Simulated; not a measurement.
# Bands by layer and vacuum level of monolayer T-PtS2, part 3 of 3

How far below the vacuum do the levels of monolayer T-PtS2 lie, and where along the normal do they sit?

DFT, PBEsol, plane-wave PAW, default files, scalar-relativistic (the session's first sound run).

So far, gap on the k-mesh (eV): step 3 (relaxing the atoms) 2.06; step 4 (bands by layer) 1.77.

## Step 5: With spin–orbit coupling

This step: DFT, PBEsol, plane-wave PAW, default files, with spin-orbit coupling.

Spin–orbit coupling splits and shifts levels of heavy atoms, so the bands are solved again with spinors.

File input.yaml:

```yaml
crystal:
  lattice:
    - [3.5432000002, 0.0, 0.0]
    - [-1.7716000001, 3.0685012108, 0.0]
    - [0.0, 0.0, 17.2876152]
  atoms:
    - { symbol: S, position: [0.3333333333, 0.6666666667, 0.5699477985] }
    - { symbol: Pt, position: [0.0, 0.0, 0.5] }
    - { symbol: S, position: [0.6666666667, 0.3333333333, 0.4300522015] }
kpoints:
  mp_grid: { grid: [12, 12, 1] }
  band_path:
    path:
      - [0.3333333333333, 0.3333333333333, 0.0]
      - [0.0, 0.0, 0.0]
      - [0.5, 0.0, 0.0]
      - [0.3333333333333, 0.3333333333333, 0.0]
    npoints: 20
scf:
  occupations: { method: fermi_dirac, width: 0.02 }
  n_extra_bands: 16
hamiltonian:
  xc: pbesol
  pseudopotentials: { kind: paw_fr }
output:
  forces: true
  write_potential: true
  volumetric_format: []
  fatbands: true
magnetization:
  noncollinear: true
  spin_orbit: true
```

Started as:

```
$ dft run input.yaml --threads 4 --pin off --max-ram 10240MiB --backend cpu --events-out ev --progress --plain --runs-dir out
```

Numbers of over 12 decimals in the logs are rounded to 6 here.

The log of the run:

```text
[...]
non-collinear run that drives no moment, with spin-orbit: no starting moment large enough to seed its density (crystal.atoms[].spin), no starting occupations that ask for one, no magnetisation constraint and no magnetic field, so the semilocal B_xc is pinned to zero
Crystal: 3 atoms, lattice volume = 187.956 Å³
Basis set: ecut = 420 eV, 3639 PW (Γ), exchange–correlation on 48×48×240 points (8 copies of the dense FFT grid, shifted against one another)
Bands: 46, of which v1, the nominal top of the filled ones, is band 30 counted from 1 (29 counted from 0)
Symmetry: 12 space group operations + 12 with time reversal
[...]
k-points: 19 of 144
Projection manifold: j_resolved (fully-relativistic pseudo-atomic orbitals)
[...]
SCF iter   1: F=—  HF=-14190.173803 eV  |F-HF|=—  |Δ(HF+E_count)|=         —  Δρ=5.65e-2  dr2=6.85e0  dr2_m=0.00e0 (ungated)  ethr=3.10e-3  |M|=0.00e0 ∫|m|=0.00e0 μB  |m|>n=0.0e0 m-floor=0.0e0 τ_xc=0.0e0  β_m=0.30  ⟨swp⟩=12.2  Hψ=3032  notcnv=0  defer=46
[...]
SCF iter   9: F=-14188.799525 eV  HF=-14188.799525 eV  |F-HF|=1.16e-8  |Δ(HF+E_count)|=   2.74e-7  Δρ=2.52e-6  dr2=1.61e-8  dr2_m=0.00e0 (ungated)  ethr=3.33e-10  |M|=0.00e0 ∫|m|=0.00e0 μB  |m|>n=0.0e0 m-floor=0.0e0 τ_xc=0.0e0  ⟨swp⟩=20.7  Hψ=4349  notcnv=0
SCF 1 converged in 9 iterations: F = -14188.799525 eV  dr2 = 1.61e-8
[...]
SCF converged after 9 iterations
Magnetization: |M| = 0.0000 μB,  M = (+0.0000, +0.0000, +0.0000) μB
Absolute magnetization: 0.0000 μB (∫|m|)
  site 0: m = (+0.0000, +0.0000, +0.0000) μB, |m| = 0.0000 μB  (R = 0.98 Å)
  site 1: m = (+0.0000, +0.0000, +0.0000) μB, |m| = 0.0000 μB  (R = 0.98 Å)
  site 2: m = (+0.0000, +0.0000, +0.0000) μB, |m| = 0.0000 μB  (R = 0.98 Å)
Free energy (F): -14188.799525 eV
[...]
Internal energy: -14188.799525 eV  (E = F + TS)
E sigma→0 (E₀):  -14188.799525 eV
Fermi energy:    -0.609064 eV
[...]
--- Forces (eV/Å), atoms counted from 1 ---
  atom   1  S     -0.00000000    -0.00000000     0.06561161
  atom   2  Pt     0.00000000     0.00000000     0.00000000
  atom   3  S      0.00000000     0.00000000    -0.06561161
  max |Σ_I F_I| component: 1.39e-17 eV/Å
--- Band table (eV; the first three rows and the last of 19) ---
  k-point 0: bands = [... 26 lower, -1.9957, -1.9957, -1.7668, -1.7668, 1.6321, 1.6321, 1.9079, 1.9079, ... 12 higher]
  k-point 1: bands = [... 26 lower, -1.8887, -1.8887, -1.6008, -1.6008, 1.2622, 1.2622, 1.6859, 1.6859, ... 12 higher]
  k-point 2: bands = [... 26 lower, -1.7817, -1.7817, -1.5117, -1.5117, 0.5205, 0.5205, 1.4170, 1.4170, ... 12 higher]
  k-point 18: bands = [... 26 lower, -2.3776, -2.3776, -2.2139, -2.2139, 0.6067, 0.6067, 0.6965, 0.6965, ... 12 higher]
```

It took 12 s on 4 threads of AMD EPYC 9R45 (Zen 5), shared host; peak memory 1.1 GiB; 45 s of CPU time.

Numbers from this step:

```
free energy                                                         : -14188.7995 eV
Fermi energy                                                        : -0.6091 eV
gap on the k-mesh                                                   : 1.744 eV
gap on the path                                                     : 1.736 eV
least direct gap on the path                                        : 1.823 eV
valence top on path                                                 : 0 eV
ionisation potential, upper face                                    : 6.285 eV
upper vacuum level less the lowest empty level (Kohn–Sham affinity) : 4.542 eV
ionisation potential, lower face                                    : 6.285 eV
```

Electronic bands along the path, in eV, zero at the valence-band maximum; v1 is the highest filled band, c1 the lowest empty one:

```
  point     v4     v3     v2     v1    c1    c2    c3    c4
      K  -0.89  -0.89  -0.73  -0.73  2.09  2.09  2.18  2.18
halfway  -0.60  -0.60   0.00   0.00  2.04  2.04  2.17  2.17
      Γ  -0.51  -0.51  -0.28  -0.28  3.12  3.12  3.40  3.40
halfway  -0.39  -0.39  -0.12  -0.12  1.74  1.74  2.79  2.79
      M  -1.58  -1.58  -1.49  -1.49  2.79  2.79  3.08  3.08
halfway  -1.22  -1.22  -0.82  -0.82  2.26  2.26  2.66  2.66
      K  -0.89  -0.89  -0.73  -0.73  2.09  2.09  2.18  2.18
```

The two runs compared:

```
                                                                quantity  this run  base run  difference
                                   ionisation potential, upper face (eV)    6.2854    6.3439     -0.0585
upper vacuum level less the lowest empty level (Kohn–Sham affinity) (eV)    4.5418    4.5724     -0.0306
                                                  gap on the k-mesh (eV)    1.7436    1.7715     -0.0279
```

One result that differs is the ionisation potential, upper face, 6.29 eV against 6.34 eV.

## Step 6: Other settings: hamiltonian.hubbard

This step: DFT, PBEsol, plane-wave PAW, default files, scalar-relativistic; changed: hamiltonian.hubbard = {"sites": [{"species": "Pt", "l": "d", "u_eff": 2.0}], "double_counting": "fll"}.

Some settings are changed to see whether the read-outs move.

File input.yaml:

```yaml
crystal:
  lattice:
    - [3.5432000002, 0.0, 0.0]
    - [-1.7716000001, 3.0685012108, 0.0]
    - [0.0, 0.0, 17.2876152]
  atoms:
    - { symbol: S, position: [0.3333333333, 0.6666666667, 0.5699477985] }
    - { symbol: Pt, position: [0.0, 0.0, 0.5] }
    - { symbol: S, position: [0.6666666667, 0.3333333333, 0.4300522015] }
kpoints:
  mp_grid: { grid: [12, 12, 1] }
scf:
  occupations: { method: fermi_dirac, width: 0.02 }
  n_extra_bands: 8
hamiltonian:
  xc: pbesol
  pseudopotentials: { kind: paw }
  hubbard: { sites: [{ species: Pt, l: d, u_eff: 2.0 }], double_counting: fll }
output:
  forces: true
  write_potential: true
  volumetric_format: []
  dos:
    projected: true
    de: 0.05
    e_range: [-30, 12]
    method: { smearing: { sigma: 0.12, scheme: gaussian } }
```

The log of the run:

```text
S: projections on atomic orbitals take those of the free atom [Ne] 3s2 3p4, of charge +0.00 (hamiltonian.pseudopotentials.projection_atoms); the dataset's partial waves leave at most 1.6e-7 of an orbital's norm unspanned inside its sphere
Pt: projections on atomic orbitals take those of the free atom [Kr 4d10 4f14] 5s2 5p6 5d9 6s1, of charge +0.00 (hamiltonian.pseudopotentials.projection_atoms); the dataset's partial waves leave at most 9.1e-5 of an orbital's norm unspanned inside its sphere
[...]
Crystal: 3 atoms, lattice volume = 187.956 Å³
Basis set: ecut = 420 eV, 3639 PW (Γ), exchange–correlation on 48×48×240 points (8 copies of the dense FFT grid, shifted against one another)
Bands: 23, of which v1, the nominal top of the filled ones, is band 15 counted from 1 (14 counted from 0)
Symmetry: 12 space group operations
[...]
k-points: 19 of 144
[...]
SCF iter   1: F=—  HF=-14154.564527 eV  |F-HF|=—  |Δ(HF+E_count)|=         —  Δρ=4.96e-2  dr2=4.69e0  ethr=3.10e-3  ⟨swp⟩=8.7  Hψ=2802  notcnv=0
[...]
SCF iter   9: F=-14153.824105 eV  HF=-14153.824105 eV  |F-HF|=4.49e-9  |Δ(HF+E_count)|=   1.77e-7  Δρ=1.85e-6  dr2=6.97e-9  ethr=3.33e-10  ⟨swp⟩=19.5  Hψ=3954  notcnv=0
SCF 1 converged in 9 iterations: F = -14153.824105 eV  dr2 = 6.97e-9
[...]
WARN: The output density's exchange-correlation potential varies sharply where the density is thin. Do not read a vacuum level from v_tot or v_xc, or from such a field of the output density. On a cell that repeats whose density bears no net charge and no dipole along the vacuum's axis use v_es (v_loc + v_h of the components); under efield.dipole_correction with no amplitude use v_es + v_field, which holds any externa [...]
SCF converged after 9 iterations
Free energy (F): -14153.824105 eV
[...]
Internal energy: -14153.824105 eV  (E = F + TS)
E sigma→0 (E₀):  -14153.824105 eV
Fermi energy:    -0.743758 eV
[...]
--- Forces (eV/Å), atoms counted from 1 ---
  atom   1  S     -0.00000000    -0.00000000     0.09900067
  atom   2  Pt     0.00000000     0.00000000     0.00000000
  atom   3  S      0.00000000     0.00000000    -0.09900067
  max |Σ_I F_I| component: 2.31e-18 eV/Å
--- Band table (eV; the first three rows and the last of 19) ---
  k-point 0: bands = [... 11 lower, -2.6579, -2.2731, -1.8574, -1.8574, 1.7054, 1.7054, 3.9268, 4.1571, ... 4 higher]
  k-point 1: bands = [... 11 lower, -2.9927, -2.1330, -1.8394, -1.7804, 1.2465, 1.5807, 4.1290, 4.4243, ... 4 higher]
  k-point 2: bands = [... 11 lower, -3.5760, -1.8774, -1.8474, -1.7955, 0.4505, 1.3523, 4.5974, 4.8488, ... 4 higher]
  k-point 18: bands = [... 11 lower, -4.9270, -3.8831, -2.6260, -2.6260, 0.5773, 0.5773, 5.4567, 7.4547, ... 4 higher]
Occupation matrices written to <dir>
```

Wall time 0.73 s (4 threads); peak memory 0.56 GiB; 2.3 s of CPU time.

This step gave:

```yaml
free_energy: -14153.8241 eV
fermi_energy: -0.7438 eV
gap_on_the_k_mesh: 1.804 eV
share_of_occupied_states_in_no_projected_shell: 0.0104 of the occupied states in the window
ionisation_potential_upper_face: 6.424 eV
upper_vacuum_level_less_the_lowest_empty_level_kohn_sham_affinity: 4.620 eV
ionisation_potential_lower_face: 6.424 eV
```

Maxima picked by a test of local sharpness, so broad peaks and shoulders can be missing; peaks within 0.45 eV of a curve's cut are left out. Valence peaks, by row:

```
photon energy (eV)  binding energy (eV)  height (% of the maximum within 13 eV)  main shell  its share (%)
              21.2                5.497                                   89.14       Pt 5d          76.23
              21.2                3.847                                     100       Pt 5d          80.93
              21.2                2.597                                   66.46       Pt 5d          80.61
              21.2                1.297                                   57.59        S 3p          56.48
              21.2               0.1968                                   71.85        S 3p          74.45
                60                12.15                                   31.77        S 3s          69.63
                60                5.497                                    86.4       Pt 5d          84.24
                60                3.847                                     100       Pt 5d          86.67
                60                2.647                                   66.89       Pt 5d          88.05
                60                1.297                                   47.25       Pt 5d          56.42
                60               0.1968                                   51.97        S 3p          62.07
               100                12.15                                   53.88        S 3s          86.64
               100                5.497                                   83.73       Pt 5d          56.85
               100                3.847                                   91.44       Pt 5d          61.98
               100                2.547                                   62.01       Pt 5d          58.02
               100                1.297                                   72.27        S 3p          73.06
               100               0.1968                                     100        S 3p          86.83
              1487                12.15                                   44.83        S 3s          77.24
              1487                5.447                                   84.46       Pt 5d          91.33
              1487                3.847                                     100       Pt 5d           91.8
              1487                2.697                                   68.04       Pt 5d          92.82
              1487                1.297                                   38.58       Pt 5d          73.21
              1487               0.5968                                   33.36       Pt 5d          70.92
              1487               0.2468                                   35.61       Pt 5d           60.1
              9252                12.15                                   48.52        S 3s          76.83
              9252                5.447                                   83.87       Pt 5d          95.28
              9252                3.847                                     100       Pt 5d           95.1
              9252                2.697                                   70.64       Pt 5d          92.62
              9252                1.297                                   33.18       Pt 5d          88.19
              9252               0.6968                                   27.38       Pt 5d          91.26
```

Spectra as before, but with a recipe of its own (widths, and in some runs the light), which changes peak heights and what is resolved: Gaussian 0.15 eV, Lorentzian 0.1 eV plus 0.05 times the binding energy, unpolarised light, analyser at 90°, emission 75° from the normal, Fermi edge at 77 K; some photon energies differ too.

The two runs compared:

```
                                                                quantity  this run  base run  difference
                                   ionisation potential, upper face (eV)    6.4238    6.3439      0.0799
upper vacuum level less the lowest empty level (Kohn–Sham affinity) (eV)    4.6197    4.5724      0.0473
                                                  gap on the k-mesh (eV)    1.8041    1.7715      0.0326
```

The two runs differ clearly in the gap on the k-mesh: 1.80 eV against 1.77 eV.

The ionisation potential, upper vacuum level less the lowest empty level (Kohn–Sham affinity) and gap on the k-mesh move by 0.08 eV at most against the base run.

## Step 7: Summary of results

| Property | Result |
| --- | --- |
| ionisation potential | 6.34 eV |
| electron affinity (Kohn–Sham) | 4.57 eV |

The valence top of monolayer T-PtS2 lies 6.34 eV below the vacuum and the lowest empty level 4.57 eV without spin–orbit coupling (6.29 and 4.54 eV with it). The gap on the path is indirect, from a point between K and Γ to a point between Γ and M; with spin–orbit coupling it is indirect, from a point between K and Γ to a point between Γ and M, 1.74 eV. The scalar-relativistic gap is 0.92 eV wider than in the crystal as given, the usual direction, since the bands that disperse along the stacking narrow in few sheets; relaxation of the sheet may add to it. At 21.2 eV the valence spectrum has its highest listed peaks within 10.7 eV at 0.4 eV (Pt 5d), 1.1 eV (Pt 5d), 2.2 eV (Pt 5d), 3.7 eV (Pt 5d) and 5.4 eV (Pt 5d). At 1486.7 eV the valence spectrum has its highest listed peaks within 13 eV at 0.4 eV (Pt 5d), 2.2 eV (Pt 5d), 3.7 eV (Pt 5d), 5.4 eV (Pt 5d) and 12.2 eV (S 3s). The shell named is the one with most of the intensity, cross sections included, not always the one with most states there. With spin-orbit coupling on, the ionisation potential moves from 6.34 to 6.29 eV. The in-plane lattice is the parent's, not this functional's own, and band edges are sensitive to such strain. The affinity uses the Kohn–Sham gap, which is too small, so the true affinity is lower and the true ionisation potential usually higher.

[Logs are printed without paths, hosts, clocks, repeated set-up lines and the standing remarks that a program may print on its own settings, such as how far it seeks lower states.]

[Hosts, paths, dates, database ids (printed as entryN), source tags and the programs' standing remarks are cut or masked in the printed files.]

[Maps of the electrostatic potential energy from the program leave out the sawtooth potential of an applied field or a dipole correction, so their vacuum need not be flat; work functions include it.]
